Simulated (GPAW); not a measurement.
### Near-edge structure at the S K edge of In2Co3S2 (R-3m)

It takes space group R-3m (No. 166, trigonal). The conventional cell has a = 5.317 Å, b = 5.317 Å, c = 13.666 Å, α = 90.00°, β = 90.00°, γ = 120.00°. Nearest to In lie 6 Co at 2.66 Å and 2 S at 3.02 Å. In has 6 Co at 2.75 Å and 6 S at 3.16 Å nearest. Nearest to Co lie 2 S at 2.17 Å. Nearest to S lie 3 Co at 2.17 Å and 4 In at 3.02 to 3.16 Å. Farther neighbours and most contacts between anions are not listed.

```xyz
7
Lattice="2.6585 1.5349 4.5553 -2.6585 1.5349 4.5553 0.0000 -3.0698 4.5553" Properties=species:S:1:pos:R:3 pbc="T T T"
In    0.0000    0.0000    6.8329
In    0.0000    0.0000    0.0000
Co    1.3292    0.7674    2.2776
Co   -1.3292    0.7674    2.2776
Co    0.0000   -1.5349    2.2776
S     0.0000    0.0000    3.8128
S     0.0000    0.0000    9.8531
```

| Property | Result |
| --- | --- |
| method | X-ray absorption from dipole matrix elements to empty bands, plane-wave PAW LDA (and 1 further level or step) |
| program | GPAW 26.7.0 |
| settings of one run | absorber element S, edge K, core hole XCH, cutoff 430 eV, 4×4×4 k-mesh, smearing width 0.1 eV, collinear spin, charge keyword -1 e, hole distance 5.317 Å, k mesh spectrum 5×5×5, empty bands 84, core width tabulated 0.59 eV, starting moments 0 0 3 3 3 0 0 μB |
| cost | 5 runs, 21 min in all on 2 MPI ranks of Arm Neoverse V2, shared host (the runs of this entry) |
| notes | 1 further run of this session is left out of this account as redundant. The unit cell’s mesh shows no gap over 0.35 eV. That is right for a metallic compound; for a small-gap or correlated insulator it would be the fault of the functional or of the assumed magnetic order, and the hole would be screened too well. The holes are only 5.3 Å apart, so the shape is probably not converged with cell size; no larger cell was run here. The mesh is coarse (0.33 Å⁻¹ between points), so small maxima may be mesh ripples. The structure is a published determination, not relaxed. |
| absorber and edge | S K, atom 6 of the ground-state input (counted from 1) |
| surroundings | 3 Co at 2.17 Å (pyramidal, site symmetry 3m) |
| highest intensity below 16 eV | 3.9 eV above the zero, height 1.68 |
| photon energy of the zero (spin-polarised hole, raw) | 2457.1 eV (LDA puts this hole about 9 eV below PBE, itself good to a few eV) |

The S K edge of atom 6, with 3 Co at 2.17 Å (pyramidal, site symmetry 3m), has its highest intensity of the first 16 eV at 3.9 eV above the zero, near 2461 eV in photon energy (LDA puts this hole about 9 eV below PBE, itself good to a few eV), 1.7 times the mean level of the first 20 eV (Gaussian full width 0.9 eV up to 4 eV, rising linearly to 3.5 eV at 25 eV). At the S K edge of atom 6 polarisation matters most near 0.4 eV, where the curves differ by 2.0 on this scale.

[Logs are printed without paths, hosts, clocks, repeated set-up lines and the standing remarks that a program may print on its own settings, such as how far it seeks lower states.]

[Hosts, paths, dates, database ids (printed as entryN), source tags and the programs' standing remarks are cut or masked in the printed files.]

[Lists of maxima count a maximum above −3 eV only where it reaches 4 % of the highest in the window and stands out from its surroundings by 2 % of it (1.5 % where it reaches 55 %); shoulders and weaker maxima are passed over, and of the rest the first, up to two pre-edge ones and the few strongest are named.]
